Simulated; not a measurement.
# Monolayer T-CdCl2, strain +4 %: surface electronic structure

Wanted: the bands by layer, the work function or ionisation potential, and valence spectra of monolayer T-CdCl2, strain +4 %. Spin–orbit coupling is left out of the bands unless a step names it.

Calculated with an electronic-structure code; DFT, PBEsol, plane-wave PAW, scalar-relativistic; PAW set soft_1.

**1. Set-up**

The cell holds 3 atoms: 2 Cl and 1 Cd. Cell: a = 4.004 Å, b = 4.004 Å, c = 17.910 Å, α = 90.0°, β = 90.0°, γ = 120.0°. It derives from CdCl2. How the cell was made: sheets cut from a layered crystal; 1 sheet; biaxial strain (%): 4. Regions: L1, 1 atom (1 Cl); L2, 1 atom (1 Cd); L3, 1 atom (1 Cl). Vacuum lies along c.

Coordinates:

```cif
data_structure
_symmetry_space_group_name_H-M 'P 1'
_symmetry_Int_Tables_number 1
_cell_length_a 4.0040
_cell_length_b 4.0040
_cell_length_c 17.9100
_cell_angle_alpha 90.000
_cell_angle_beta 90.000
_cell_angle_gamma 120.000
_cell_volume 248.66
loop_
_atom_site_label
_atom_site_type_symbol
_atom_site_fract_x
_atom_site_fract_y
_atom_site_fract_z
_atom_site_occupancy
Cl1 Cl 0.33333 0.66667 0.58124 1
Cd2 Cd 0.66667 0.33333 0.50000 1
Cl3 Cl 0.00000 0.00000 0.41876 1
```

**2. Relaxing the atoms**

The cut or typed positions aren't at rest, and spectra shift with geometry, so the relaxation comes first. A dispersion term is on.

input.yaml reads:

```yaml
crystal:
  lattice:
    - [4.004, 0.0, 0.0]
    - [-2.002, 3.4675657172, 0.0]
    - [0.0, 0.0, 17.91]
  atoms:
    - { symbol: Cl, position: [0.333333333, 0.666666667, 0.581239531] }
    - { symbol: Cd, position: [0.666666667, 0.333333333, 0.5] }
    - { symbol: Cl, position: [0.0, 0.0, 0.418760469] }
kpoints:
  mp_grid: { grid: [6, 6, 1] }
scf:
  occupations: { method: fermi_dirac, width: 0.02 }
  n_extra_bands: 8
hamiltonian:
  xc: pbesol
  pseudopotentials: { kind: paw, paw: { folder: soft_1 }, xc_functional: pbe }
  dispersion: d3bj
output:
  forces: true
  write_potential: true
  volumetric_format: []
relax:
  f_tol: 0.03
  max_steps: 45
```

Run with:

```
$ dft run input.yaml --threads 4 --pin off --max-ram 11264MiB --backend cpu --events-out ev --progress --plain --runs-dir out
```

Numbers of over 12 decimals in the logs are rounded to 6 here.

The log of the run:

```text
scf.n_extra_bands = 8 over 17 filled bands (N_el = 34.0): the run solves 25 bands
Engine: dft, aarch64-unknown-linux-gnu
Pseudopotentials: kind: paw
Pseudopotential: Cl, paw, valence charge 7, recommended cutoff 420 eV (normal), soft_1/Cl.paw
Pseudopotential: Cd, paw, valence charge 20, recommended cutoff 420 eV (normal), soft_1/Cd.paw
Functional definition: PBEsol
  exchange = pbesol_x
  correlation = pbesol_c
Crystal: 3 atoms, lattice volume = 248.665 Å³
Basis set: ecut = 420 eV, 4907 PW (Γ), exchange–correlation on 54×54×240 points (8 copies of the dense FFT grid, shifted against one another)
Bands: 25, of which v1, the nominal top of the filled ones, is band 17 counted from 1 (16 counted from 0)
Symmetry: 12 space group operations
Space group: P-3m1 (ITA 164), of the structure as read, at distance tolerance 6.3e-5 Å
k-points: 7 of 36
Non-local potential: Cl, projectors of the file, l = 0: 2, l = 1: 2, l = 2: 1
Non-local potential: Cd, projectors of the file, l = 0: 3, l = 1: 2, l = 2: 2, l = 3: 1
PAW form: soft (Blöchl's): semilocal exchange-correlation on the pseudo side does not see the compensation charge
PAW frozen core: Cl, regenerated for the run's functional, and the local potential with it (the file was generated under x = pbe(κ = 0.804, μ = 0.219515), c = pbe(β = 0.066725))
PAW frozen core: Cd, regenerated for the run's functional, and the local potential with it (the file was generated under x = pbe(κ = 0.804, μ = 0.219515), c = pbe(β = 0.066725))
PAW one-centre angular grid: Cl, 110 points (default); XC on 64 Gauss nodes
PAW one-centre angular grid: Cd, 590 points (default); XC on 64 Gauss nodes
Initial density: superposition of atomic densities (neutral atoms: chi_scale 0, normalization atom)
Initial wavefunctions: pseudopotential atomic-orbital guess
Functional: x = pbesol(κ = 0.804, μ = 0.123457), c = pbesol(β = 0.046)
SCF iter   1: F=—  HF=-10309.871859 eV  |F-HF|=—  |Δ(HF+E_count)|=         —  Δρ=1.83e-2  dr2=2.06e0  ethr=3.10e-3  ⟨swp⟩=8.6  Hψ=1047  notcnv=0
preconditioner: auto → Resta (q_TF=auto, 1.958 Å⁻¹)  ε∞=1.9  [insulator: Δε(μ)=4.085 eV  Ē_g=12.950 eV  σ=0.020 eV  W_gap=1.00  n_scr=40 (ndim 8)  ℏωp=12.0 eV  f_vac=0.670  D(μ)=0.00/eV (n_scr^D=0)  ε∞_Penn≈1.9  vacuum switching on, ρ_ref=1.2e-2 e/Å³]
SCF iter   2: F=—  HF=-10309.240594 eV  |F-HF|=—  |Δ(HF+E_count)|=   6.31e-1  Δρ=8.87e-3  dr2=1.31e-1  ethr=3.10e-3  ⟨swp⟩=3.1  Hψ=403  notcnv=0  defer=13
SCF iter   3: F=—  HF=-10309.209281 eV  |F-HF|=—  |Δ(HF+E_count)|=   3.13e-2  Δρ=3.67e-3  dr2=2.84e-2  ethr=3.86e-4  ⟨swp⟩=2.6  Hψ=367  notcnv=0  defer=13
SCF iter   4: F=—  HF=-10309.204908 eV  |F-HF|=—  |Δ(HF+E_count)|=   4.37e-3  Δρ=9.17e-4  dr2=1.24e-3  ethr=8.36e-5  ⟨swp⟩=3.1  Hψ=316  notcnv=0  defer=13
SCF iter   5: F=—  HF=-10309.204822 eV  |F-HF|=—  |Δ(HF+E_count)|=   8.56e-5  Δρ=1.59e-4  dr2=2.90e-5  ethr=3.66e-6  ⟨swp⟩=2.0  Hψ=286  notcnv=0  defer=13
SCF iter   6: F=-10309.204852 eV  HF=-10309.204850 eV  |F-HF|=1.95e-6  |Δ(HF+E_count)|=   2.77e-5  Δρ=3.50e-5  dr2=1.62e-6  ethr=6.62e-8  ⟨swp⟩=11.3  Hψ=1254  notcnv=0
SCF 1 converged in 6 iterations: F = -10309.204852 eV  dr2 = 1.62e-6
  Residual-converged pass: ⟨swp⟩=1.0  Hψ=203  notcnv=0  max |occ|·‖R‖ = 7.0e-9 eV (tolerance 1.0e-8 eV)  dr2=1.62e-6  dr2_onsite=3.05e-7  max |Δocc| = 0.0e0
  greatest PAW one-centre occupation: 1.000 electrons in one spin orbital (limit 2), on the Cd atom at site 1 (counted from 0), in its partial waves of l = 0
relax step   1: F+E_penalty+E_count = -10309.20485218 eV  Δ(F+E_penalty+E_count) = +0.000e0 eV  max|allowed force component| = 6.300e-1 eV/Å  Δτ_max = 0.0000 Å  (6 SCF iters, dr2 threshold 2.25e-5 eV, accepted)
Initial density: handed on by an earlier stage of this run
Initial wavefunctions: those handed on with the density
iter 1 solved again at ethr=1.17e-4 eV; its pass at ethr=3.10e-3 eV (dr2=3.99e-2 eV) is discarded
SCF iter   1: F=—  HF=-10309.278252 eV  |F-HF|=—  |Δ(HF+E_count)|=         —  Δρ=3.45e-3  dr2=4.75e-2  ethr=1.17e-4  ⟨swp⟩=2.0  Hψ=933  notcnv=0  defer=12
eigensolver tolerance schedule calibrated: the retry pair's looser diagonalisation under-reported the residual by θ = 0.16 (0.11/decade); ethr = c·dr2/N_el runs at the constant in force after the calibration composes with the one it found (an armed cap, an earlier calibration), c = 7.9e-2
preconditioner: auto → Resta (q_TF=auto, 1.958 Å⁻¹)  ε∞=1.8  [insulator: Δε(μ)=3.746 eV  Ē_g=13.689 eV  σ=0.020 eV  W_gap=1.00  n_scr=40 (ndim 8)  ℏωp=12.0 eV  f_vac=0.693  D(μ)=0.00/eV (n_scr^D=0)  ε∞_Penn≈1.8  vacuum switching on, ρ_ref=1.4e-2 e/Å³]
SCF iter   2: F=—  HF=-10309.264396 eV  |F-HF|=—  |Δ(HF+E_count)|=   1.39e-2  Δρ=1.63e-3  dr2=4.81e-3  ethr=1.11e-4  ⟨swp⟩=3.0  Hψ=285  notcnv=0  defer=12
SCF iter   3: F=—  HF=-10309.263167 eV  |F-HF|=—  |Δ(HF+E_count)|=   1.23e-3  Δρ=4.61e-4  dr2=5.09e-4  ethr=1.12e-5  ⟨swp⟩=2.0  Hψ=306  notcnv=0  defer=12
SCF iter   4: F=—  HF=-10309.263121 eV  |F-HF|=—  |Δ(HF+E_count)|=   4.67e-5  Δρ=1.20e-4  dr2=2.76e-5  ethr=1.19e-6  ⟨swp⟩=2.3  Hψ=234  notcnv=0  defer=12
SCF iter   5: F=-10309.263127 eV  HF=-10309.263126 eV  |F-HF|=1.68e-6  |Δ(HF+E_count)|=   4.98e-6  Δρ=4.57e-5  dr2=3.11e-6  ethr=5.78e-8  ⟨swp⟩=12.0  Hψ=1468  notcnv=0
SCF 2 converged in 5 iterations: F = -10309.263127 eV  dr2 = 3.11e-6
relax step   2: F+E_penalty+E_count = -10309.26312749 eV  Δ(F+E_penalty+E_count) = -5.828e-2 eV  max|allowed force component| = 3.810e-1 eV/Å  Δτ_max = 0.1987 Å  (5 SCF iters, dr2 threshold 2.48e-5 eV, accepted)
SCF iter   1: F=—  HF=-10309.290801 eV  |F-HF|=—  |Δ(HF+E_count)|=         —  Δρ=1.26e-3  dr2=5.80e-3  ethr=1.83e-4  ⟨swp⟩=5.1  Hψ=600  notcnv=0  defer=13
preconditioner: auto → Resta (q_TF=auto, 1.958 Å⁻¹)  ε∞=1.8  [insulator: Δε(μ)=3.763 eV  Ē_g=13.470 eV  σ=0.020 eV  W_gap=1.00  n_scr=40 (ndim 8)  ℏωp=12.0 eV  f_vac=0.686  D(μ)=0.00/eV (n_scr^D=0)  ε∞_Penn≈1.8  vacuum switching on, ρ_ref=1.3e-2 e/Å³]
SCF iter   2: F=—  HF=-10309.289155 eV  |F-HF|=—  |Δ(HF+E_count)|=   1.65e-3  Δρ=6.37e-4  dr2=6.42e-4  ethr=1.71e-5  ⟨swp⟩=2.6  Hψ=320  notcnv=0  defer=11
SCF iter   3: F=—  HF=-10309.288978 eV  |F-HF|=—  |Δ(HF+E_count)|=   1.77e-4  Δρ=1.86e-4  dr2=7.85e-5  ethr=1.89e-6  ⟨swp⟩=2.0  Hψ=254  notcnv=0  defer=11
SCF iter   4: F=-10309.288967 eV  HF=-10309.288967 eV  |F-HF|=3.51e-7  |Δ(HF+E_count)|=   1.06e-5  Δρ=4.43e-5  dr2=3.35e-6  ethr=2.67e-8  ⟨swp⟩=10.1  Hψ=1344  notcnv=0
SCF 3 converged in 4 iterations: F = -10309.288967 eV  dr2 = 3.35e-6
relax step   3: F+E_penalty+E_count = -10309.28896689 eV  Δ(F+E_penalty+E_count) = -2.584e-2 eV  max|allowed force component| = 1.582e-2 eV/Å  Δτ_max = 0.0719 Å  (4 SCF iters, dr2 threshold 9.07e-6 eV, accepted)
iter 1 solved again at ethr=9.87e-9 eV; its pass at ethr=3.10e-3 eV (dr2=3.35e-6 eV) is discarded
SCF iter   1: F=—  HF=-10309.288944 eV  |F-HF|=—  |Δ(HF+E_count)|=         —  Δρ=4.43e-5  dr2=3.35e-6  ethr=9.87e-9  ⟨swp⟩=1.0  Hψ=518  notcnv=0  defer=11
preconditioner: auto → Resta (q_TF=auto, 1.958 Å⁻¹)  ε∞=1.8  [insulator: Δε(μ)=3.747 eV  Ē_g=13.505 eV  σ=0.020 eV  W_gap=1.00  n_scr=40 (ndim 8)  ℏωp=12.0 eV  f_vac=0.686  D(μ)=0.00/eV (n_scr^D=0)  ε∞_Penn≈1.8  vacuum switching on, ρ_ref=1.3e-2 e/Å³]
SCF iter   2: F=—  HF=-10309.288967 eV  |F-HF|=—  |Δ(HF+E_count)|=   2.33e-5  Δρ=2.00e-5  dr2=6.04e-7  ethr=9.87e-9  ⟨swp⟩=3.0  Hψ=311  notcnv=0  defer=11
SCF iter   3: F=—  HF=-10309.288968 eV  |F-HF|=—  |Δ(HF+E_count)|=   3.48e-7  Δρ=7.74e-6  dr2=1.15e-7  ethr=1.78e-9  ⟨swp⟩=2.0  Hψ=243  notcnv=0  defer=11
SCF iter   4: F=-10309.288968 eV  HF=-10309.288968 eV  |F-HF|=1.56e-9  |Δ(HF+E_count)|=   6.14e-8  Δρ=9.37e-7  dr2=3.90e-9  ethr=2.94e-10  ⟨swp⟩=9.3  Hψ=1007  notcnv=0
SCF 4 converged in 4 iterations: F = -10309.288968 eV  dr2 = 3.90e-9
relax step   4: F+E_penalty+E_count = -10309.28896783 eV  Δ(F+E_penalty+E_count) = -9.375e-7 eV  max|allowed force component| = 1.572e-2 eV/Å  Δτ_max = 0.0000 Å  (4 SCF iters, accepted)
NSCF: frozen V_eff on 7 k-points
the band table was solved once a step of the walk had ended and its energy, with any forces and stress, was formed, with the checks that follow a solve (1213 applications of the Hamiltonian). They found nothing against the state; the energy, forces and stress were not computed again (output.eigenvalues in the input reference)
WARN: The output density's exchange-correlation potential varies sharply where the density is thin. Do not read a vacuum level from v_tot or v_xc, or from such a field of the output density. On a cell that repeats whose density bears no net charge and no dipole along the vacuum's axis use v_es (v_loc + v_h of the components); under efield.dipole_correction with no amplitude use v_es + v_field, which holds any externa [...]
SCF converged after 4 iterations
Free energy (F): -10309.288968 eV
Harris-Foulkes:  -10309.288968 eV  (|F-HF|=1.56e-9)
Internal energy: -10309.288968 eV  (E = F + TS)
E sigma→0 (E₀):  -10309.288968 eV
Fermi energy:    -2.606052 eV
--- Per-component energies (eV) ---
  E_band       = -844.918125
  E_kinetic    = 743.332670
  E_local      = -18868.341398  (includes V_loc(G=0)·N_el)
  E_nonlocal   = 188.565461
  E_hartree    = 9041.181265
  E_xc         = -366.321904
  E_vxc        = -425.121784  (∫ρ·V_xc dr)
  E_paw        = -5314.637387  (= ΣΔE_a)
  E_vpaw       = -565.720627  (= ΣTr[D̂ρ^β])
  E_aug_tail   = 0.000483  (compensation charges beyond the density's cutoff)
  E_ewald      = 4266.793407
  E_disp       = -0.360389  (pairwise vdW)
  E_core_change = 0.498825  (= ΣΔE_core)
  E_smearing   = -0.000000  (= −TS)
  E_closure    = 0.000000  (closes the sum)
  Σ components = -10309.288968   (vs F -10309.288968, Δ=0.00e0)
--- Forces (eV/Å), atoms counted from 1 ---
  atom   1  Cl    -0.00000000     0.00000000    -0.01571530
  atom   2  Cd     0.00000000     0.00000000     0.00000000
  atom   3  Cl     0.00000000    -0.00000000     0.01571530
  max |Σ_I F_I| component: 1.68e-29 eV/Å
--- Band table (eV; the first three rows and the last of 7) ---
  k-point 0: bands = [... 13 lower, -5.1169, -4.8554, -4.5877, -4.5877, -0.7585, 1.5066, 3.2562, 3.3524, ... 4 higher]
  k-point 1: bands = [... 13 lower, -5.3667, -4.9419, -4.7671, -4.5530, -0.1631, 2.1547, 3.2330, 3.6608, ... 4 higher]
  k-point 2: bands = [... 13 lower, -5.8165, -5.3348, -4.6200, -4.5175, 0.3303, 2.5004, 4.2002, 4.5125, ... 4 higher]
  k-point 6: bands = [... 13 lower, -6.4464, -5.9478, -4.5981, -4.5981, 0.8335, 4.4972, 4.4972, 4.6707, ... 4 higher]
--- Relaxed structure (4 steps of the walk, 4 accepted, 0 SCFs on fresh bases) ---
  F+E_penalty+E_count = -10309.28896783 eV   max|allowed force component| = 1.572e-2 eV/Å
  atoms:
    - { symbol: Cl, position: [0.333333, 0.666667, 0.574162] }
    - { symbol: Cd, position: [0.666667, 0.333333, 0.5] }
    - { symbol: Cl, position: [6.764151158450518e-19, 1.3528302316901036e-18, 0.425838] }
```

Run time: 2.1 s. Hardware: 4 threads of Arm Neoverse V2, shared host; peak memory 0.47 GiB.

The steps of the relaxation:

| step | energy less that of the first step (eV) | largest force component (eV/Å) |
| --- | --- | --- |
| 1 | 0.0000 | 0.6300 |
| 2 | -0.0583 | 0.3810 |
| 3 | -0.0841 | 0.0158 |
| 4 | -0.0841 | 0.0157 |

Forces are held to the 12 operations that the run works with; a distortion that breaks them can't arise in this run.

The atoms that moved most (Å):

| atom | dx | dy | dz | length |
| --- | --- | --- | --- | --- |
| Cl3 | 0.000 | 0.000 | 0.127 | 0.127 |
| Cl1 | 0.000 | 0.000 | -0.127 | 0.127 |

Final coordinates:

```xyz
3
Lattice="4.0040 0.0000 0.0000 -2.0020 3.4676 0.0000 0.0000 0.0000 17.9100" Properties=species:S:1:pos:R:3
Cl    0.0000    2.3117   10.2832
Cd    2.0020    1.1559    8.9550
Cl    0.0000    0.0000    7.6268
```

This step gave:

* free energy: -10309.2890 eV
* Fermi energy: -2.606 eV
* symmetry operations: 12
* gap on the k-mesh: 3.747 eV
* ionisation potential, upper face: 8.012 eV
* upper vacuum level less the lowest empty level (Kohn–Sham affinity): 4.265 eV
* ionisation potential, lower face: 8.012 eV

The relaxation ends 28 meV an atom lower, with a largest force component of 0.016 eV/Å.

**3. Bands by layer**

The main run: bands along the zone's path, the projected DOS and the planar potential.

input.yaml reads:

```yaml
crystal:
  lattice:
    - [4.0040000003, 0.0, 0.0]
    - [-2.0020000001, 3.467565717, 0.0]
    - [0.0, 0.0, 17.91]
  atoms:
    - { symbol: Cl, position: [0.3333333333, 0.6666666667, 0.574161973] }
    - { symbol: Cd, position: [0.6666666667, 0.3333333333, 0.5] }
    - { symbol: Cl, position: [0.0, 0.0, 0.425838027] }
kpoints:
  mp_grid: { grid: [6, 6, 1] }
scf:
  occupations: { method: fermi_dirac, width: 0.02 }
  n_extra_bands: 8
hamiltonian:
  xc: pbesol
  pseudopotentials: { kind: paw, paw: { folder: soft_1 }, xc_functional: pbe }
output:
  forces: true
  write_potential: true
  volumetric_format: []
  dos:
    projected: true
    de: 0.05
    e_range: [-30, 12]
    method: { smearing: { sigma: 0.12, scheme: gaussian } }
  eigenstates:
    kpoints:
      - [0.33333333, 0.33333333, 0.0]
      - [0.31666667, 0.31666667, 0.0]
      - [0.3, 0.3, 0.0]
      - [0.28333333, 0.28333333, 0.0]
      - [0.26666667, 0.26666667, 0.0]
      - [0.25, 0.25, 0.0]
      # [... 40 more points ...]
      - [0.36666667, 0.26666667, 0.0]
      - [0.35, 0.3, 0.0]
    e_range: [-8.0, 6.0]
    unfold:
      supercell_matrix: [[1, 0, 0], [0, 1, 0], [0, 0, 1]]
      layers:
        axis: 3
        edges: [0.2025, 0.444378, 0.466499, 0.533501, 0.555622, 0.7975]
```

The log of the run:

```text
[...]
Crystal: 3 atoms, lattice volume = 248.665 Å³
Basis set: ecut = 420 eV, 4907 PW (Γ), exchange–correlation on 54×54×240 points (8 copies of the dense FFT grid, shifted against one another)
Bands: 25, of which v1, the nominal top of the filled ones, is band 17 counted from 1 (16 counted from 0)
Symmetry: 12 space group operations
[...]
k-points: 7 of 36
[...]
SCF iter   1: F=—  HF=-10309.543271 eV  |F-HF|=—  |Δ(HF+E_count)|=         —  Δρ=1.81e-2  dr2=1.84e0  ethr=3.10e-3  ⟨swp⟩=8.6  Hψ=1045  notcnv=0
[...]
SCF iter   7: F=-10308.928579 eV  HF=-10308.928579 eV  |F-HF|=5.05e-8  |Δ(HF+E_count)|=   1.77e-6  Δρ=4.90e-6  dr2=3.84e-8  ethr=2.94e-10  ⟨swp⟩=17.7  Hψ=1540  notcnv=0
SCF 1 converged in 7 iterations: F = -10308.928579 eV  dr2 = 3.84e-8
[...]
NSCF: frozen V_eff on 48 k-points
[...]
SCF converged after 7 iterations
Free energy (F): -10308.928579 eV
[...]
Internal energy: -10308.928579 eV  (E = F + TS)
E sigma→0 (E₀):  -10308.928579 eV
Fermi energy:    -2.606075 eV
[...]
--- Forces (eV/Å), atoms counted from 1 ---
  atom   1  Cl    -0.00000000     0.00000000     0.00483373
  atom   2  Cd    -0.00000000     0.00000000     0.00000000
  atom   3  Cl     0.00000000    -0.00000000    -0.00483373
  max |Σ_I F_I| component: 1.85e-17 eV/Å
--- Band table (eV; the first three rows and the last of 7) ---
  k-point 0: bands = [... 13 lower, -5.1169, -4.8554, -4.5877, -4.5877, -0.7585, 1.5065, 3.2556, 3.3523, ... 4 higher]
  k-point 1: bands = [... 13 lower, -5.3667, -4.9418, -4.7671, -4.5530, -0.1632, 2.1546, 3.2329, 3.6607, ... 4 higher]
  k-point 2: bands = [... 13 lower, -5.8164, -5.3348, -4.6200, -4.5175, 0.3303, 2.5003, 4.2001, 4.5124, ... 4 higher]
  k-point 6: bands = [... 13 lower, -6.4463, -5.9478, -4.5981, -4.5981, 0.8335, 4.4972, 4.4972, 4.6706, ... 4 higher]
```

Run time: 2.9 s. Hardware: 4 threads; peak memory 0.5 GiB; 11 s of CPU time.

This step gave:

```yaml
free_energy: -10308.9286 eV
zero_of_energy: valence-band maximum
share_of_occupied_states_in_no_projected_shell: 0.0069 of the occupied states in the window
```

A(k,E), total over k along the path and E. Zero: valence-band maximum.

Values in eV⁻¹, 12 rows by 16 columns, each cell a mean:
```
0.17 0.40 0.84 0.97 0.87 0.16 0.06 0.08 0.50 0.95 0.95 0.97 1.01 0.96 0.64 0.18
0.02 0.02 0.03 0.04 0.19 0.88 0.98 0.98 0.54 0.07 0.04 0.04 0.05 0.04 0.02 0.02
0.02 0.02 0.02 0.02 0.03 0.04 0.06 0.05 0.03 0.02 0.02 0.02 0.02 0.02 0.02 0.02
0.02 0.02 0.02 0.03 0.03 0.03 0.04 0.04 0.03 0.03 0.03 0.03 0.03 0.03 0.02 0.02
0.06 0.06 0.06 0.07 0.07 0.08 0.09 0.09 0.08 0.07 0.07 0.07 0.07 0.07 0.06 0.06
1.89 1.87 1.85 1.87 2.14 2.39 2.36 2.36 2.09 1.94 1.98 1.95 1.99 1.97 1.97 1.88
0.40 0.99 1.33 1.50 2.46 2.66 2.72 2.72 2.88 2.22 1.58 1.26 1.18 1.16 0.96 0.41
2.71 2.18 2.00 1.86 0.68 0.28 0.34 0.31 0.39 1.09 1.60 1.35 1.16 1.22 1.89 2.70
0.43 0.61 0.92 1.03 1.00 0.90 0.84 0.86 0.97 1.02 1.05 1.31 1.37 1.26 0.78 0.43
0.91 0.69 0.28 0.10 0.06 0.05 0.04 0.05 0.05 0.07 0.15 0.47 0.67 0.71 0.81 0.91
0.10 0.08 0.08 0.07 0.06 0.05 0.05 0.05 0.05 0.06 0.06 0.07 0.08 0.08 0.09 0.10
1.39 1.35 1.12 0.80 0.65 0.64 0.66 0.65 0.64 0.69 0.98 1.65 1.88 1.85 1.65 1.41
```
Columns: k along the path (Å⁻¹) from 0 to 2.48; rows upwards: E (eV) from -5.8 to 5.14.

A(k,E), top over k along the path and E. Zero: valence-band maximum.

Ten even steps from '_' (0.00 eV⁻¹) to '@' (1.61 eV⁻¹), each cell a mean:
```
______..::::::..____________________..::::::::::::::::..____
______________..::..__________..::..________________________
__________________..::::..::::..____________________________
____________________________________________________________
____________________________________________________________
____________________________________________________________
____________________________________________________________
____________________________________________________________
____________________________________________________________
____________________________________________________________
****************##%%%%%%%%%%%%##****************************
______..::==========##@@@@@@%%**++====::............________
..::------....==**++::..__..::==**======----------------::..
==--::----++++--__________________::--::::------------::--==
++++++==--..______....::::::....______::----::....::--==++++
__________..::::::....______....::::::..__..::::::..________
::::::::::..__________________________..::::::::::::::::::::
____________________________________________________________
____________________________________________________________
____________________________________________________________
____________________________________________________________
____________________________________________________________
```
Columns: k along the path (Å⁻¹) from 0 to 2.48; rows upwards: E (eV) from -5.8 to 5.14.

[end of part 1 of 2]

[Logs are printed without paths, hosts, clocks, repeated set-up lines and the standing remarks that a program may print on its own settings, such as how far it seeks lower states.]

[Hosts, paths, dates, database ids (printed as entryN), source tags and the programs' standing remarks are cut or masked in the printed files.]

[Maps of the electrostatic potential energy from the program leave out the sawtooth potential of an applied field or a dipole correction, so their vacuum need not be flat; work functions include it.]
